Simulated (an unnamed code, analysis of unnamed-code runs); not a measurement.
# Migration in MgIn2S4 (Fd-3m): V_S hop (3.8 Å), charge +2, part 2 of 4

How high is the barrier when S changes place in MgIn2S4 (Fd-3m)? The case: V_S hop (3.8 Å), charge +2, in a cell of 56 host atoms with 1 S taken out.

unnamed code; plane-wave PAW DFT, PBEsol; nudged elastic band between two relaxed defect structures at fixed charge in a uniform background.

So far: Set-up; Relaxation of the start point, charge +2.

## 3. Relaxation of the end point, charge +2

Level of this step: plane-wave PAW DFT, PBEsol; relaxation of all atoms of a defect supercell at fixed charge in a uniform background (unnamed code).

The end point is relaxed in the same cell and settings, so that the two energies compare. Atoms more than 3.2 Å from the middle of the hop start where the first relaxation left them, the nearer ones on or close to their ideal places, with small random displacements.

qp2.end/input.yaml reads:

```yaml
crystal:
  lattice:
    - [10.75817507, 0.0, 0.0]
    - [0.0, 10.75817507, 0.0]
    - [0.0, 0.0, 10.75817507]
  atoms:
    - { symbol: Mg, position: [-0.0024599, -0.00213031, 0.50056502] }
    - { symbol: Mg, position: [-0.00246431, 0.49871817, 0.00126052] }
[... 1 atom line left out ...]
    - { symbol: Mg, position: [0.5, 0.5, 0.5] }
[... 2 atom lines left out ...]
    - { symbol: Mg, position: [0.75, 0.25, 0.25] }
[... 4 atom lines left out ...]
    - { symbol: In, position: [0.625, 0.625, 0.125] }
    - { symbol: In, position: [0.37386289, 0.37427033, 0.11651125] }
[... 6 atom lines left out ...]
    - { symbol: In, position: [0.90596204, 0.62704832, 0.37209976] }
[... 5 atom lines left out ...]
    - { symbol: S, position: [0.38230708, 0.61769292, 0.11769292] }
[... 2 atom lines left out ...]
    - { symbol: S, position: [0.36658637, 0.36696922, 0.36406732] }
[... 6 atom lines left out ...]
    - { symbol: S, position: [0.86769292, 0.63230708, 0.13230708] }
[... 3 atom lines left out ...]
    - { symbol: S, position: [0.61682629, 0.61719293, 0.86355839] }
[... 2 atom lines left out ...]
    - { symbol: S, position: [0.88494344, 0.38892652, 0.38224764] }
[... 4 atom lines left out ...]
    - { symbol: S, position: [0.63031774, 0.86103827, 0.13815224] }
[... 5 atom lines left out ...]
    - { symbol: S, position: [0.632116, 0.632116, 0.367884] }
    - { symbol: S, position: [0.61656052, 0.88537667, 0.61024856] }
total_charge: 2
basis:
  ecutwfc: 420
  xc_grid: 2
hamiltonian:
  xc: pbesol
kpoints:
  mp_grid: { grid: [1, 1, 1] }
scf:
  occupations: { method: fixed }
  max_iter: 150
output:
  forces: true
relax:
  f_tol: 0.015
  max_steps: 70
  random_displacement: { amplitude: 0.01, seed: 3783 }
```

The run is started by

```console
$ dft run input.yaml --threads 4 --pin off --max-ram 7536MiB --backend cpu --events-out ev --progress --plain --runs-dir out
```

Numbers of over 12 decimals in the logs are rounded to 6 here.

Log:

```text
[...]
Crystal: 55 atoms, lattice volume = 1245.133 Å³
Basis set: ecut = 420 eV, 24303 PW (Γ), exchange–correlation on 144×144×144 points (8 copies of the dense FFT grid, shifted against one another)
Bands: 291, of which v1, the nominal top of the filled ones, is band 236 counted from 1 (235 counted from 0)
Symmetry: 1 space group operations
k-points: 1
[...]
SCF iter   1: F=—  HF=-131191.279359 eV  |F-HF|=—  |Δ(HF+E_count)|=         —  Δρ=7.62e-3  dr2=1.97e0  ethr=1.77e-3  ⟨swp⟩=5.0  Hψ=823  notcnv=0  defer=51
[...]
SCF iter   8: F=-131190.675287 eV  HF=-131190.675287 eV  |F-HF|=5.27e-7  |Δ(HF+E_count)|=   1.37e-5  Δρ=9.17e-6  dr2=2.04e-6  ethr=1.19e-9  ⟨swp⟩=4.0  Hψ=970  notcnv=0
SCF 1 converged in 8 iterations: F = -131190.675287 eV  dr2 = 2.04e-6
[...]
F+E_penalty+E_count = -131192.89880939 eV   max|allowed force component| = 6.056e-3 eV/Å
  atoms:
    - { symbol: Mg, position: [0.008232, -0.006605, 0.506339] }
    - { symbol: Mg, position: [-0.007587, 0.505009, -0.005341] }
    [... 1 atom left out ...]
    - { symbol: Mg, position: [0.496574, 0.505038, 0.490532] }
[...]
- { symbol: Mg, position: [0.824707, 0.176901, 0.322825] }
[...]
- { symbol: In, position: [0.623387, 0.657538, 0.121385] }
    - { symbol: In, position: [0.344123, 0.378310, 0.121528] }
[...]
- { symbol: In, position: [0.876064, 0.633754, 0.374223] }
[...]
- { symbol: S, position: [0.389503, 0.612162, 0.117826] }
    [... 2 atoms left out ...]
    - { symbol: S, position: [0.365272, 0.368147, 0.359663] }
    [... 6 atoms left out ...]
    - { symbol: S, position: [0.861513, 0.636338, 0.131547] }
    [... 6 atoms left out ...]
    - { symbol: S, position: [0.883495, 0.386301, 0.381676] }
    [... 10 atoms left out ...]
    - { symbol: S, position: [0.633443, 0.636330, 0.359554] }
    [... 1 atom left out ...]
[key lines of the parts left out:]
SCF converged after 5 iterations
Free energy (F): -131192.898809 eV
Fermi energy:    5.744909 eV
```

Elapsed: 40 s, on 4 threads of Intel Xeon 6975P-C (Granite Rapids), shared host; peak memory 1.3 GiB; 2.4 min of CPU time.

Step by step:

| step | energy less that of the first step (eV) | largest force component (eV/Å) |
| --- | --- | --- |
| 1 | 0.0000 | 1.5085 |
| 2 | -1.5224 | 0.6331 |
| 3 | -1.9885 | 0.2812 |
| 4 | -2.1304 | 0.1767 |
| 5 | -2.1802 | 0.0980 |
| 6 | -2.2010 | 0.0454 |
| 7 | -2.2005 | 0.1374 |
| 8 | -2.2094 | 0.0292 |
| 9 | -2.2154 | 0.0270 |
| 10 | -2.2199 | 0.0379 |
| 11 | -2.2226 | 0.0277 |
| 12 | -2.2232 | 0.0168 |
| 13 | -2.2235 | 0.0061 |

Relaxation step 7 was tried and not accepted.

The atoms that moved most (Å, from the sites as typed, ahead of the random displacement):

| atom | dx | dy | dz | length |
| --- | --- | --- | --- | --- |
| Mg7 | 0.805 | -0.787 | 0.784 | 1.372 |
| In12 | -0.016 | 0.349 | -0.039 | 0.352 |
| In20 | -0.321 | 0.071 | 0.023 | 0.329 |
| In13 | -0.319 | 0.043 | 0.054 | 0.326 |
| In23 | -0.038 | 0.076 | -0.310 | 0.321 |
| In24 | -0.037 | -0.293 | 0.057 | 0.300 |
| S48 | 0.033 | 0.276 | -0.073 | 0.288 |
| S40 | 0.032 | -0.055 | 0.258 | 0.266 |

Neighbours of S54 at the end:

| atom | distance (Å) |
| --- | --- |
| Mg4 | 2.480 |
| In12 | 2.575 |
| In20 | 2.615 |
| In24 | 2.622 |
| S36 | 3.469 |
| S32 | 3.623 |
| S48 | 3.645 |
| S26 | 3.704 |

Read from the output:

* free energy: -131192.8988 eV
* r.m.s. move of the farther half of the atoms: 0.07137 Å
* largest move from the ideal geometry of this structure, a common shift of the far atoms taken out: 1.399 Å

The relaxation gained 2.224 eV and ended with a largest force component of 0.0061 eV/Å. The end lies within 1 meV of the start.

[end of part 2 of 4]

[Logs are printed without paths, hosts, clocks, repeated set-up lines and the standing remarks that a program may print on its own settings, such as how far it seeks lower states.]

[Hosts, paths, dates, database ids (printed as entryN), source tags and the programs' standing remarks are cut or masked in the printed files.]
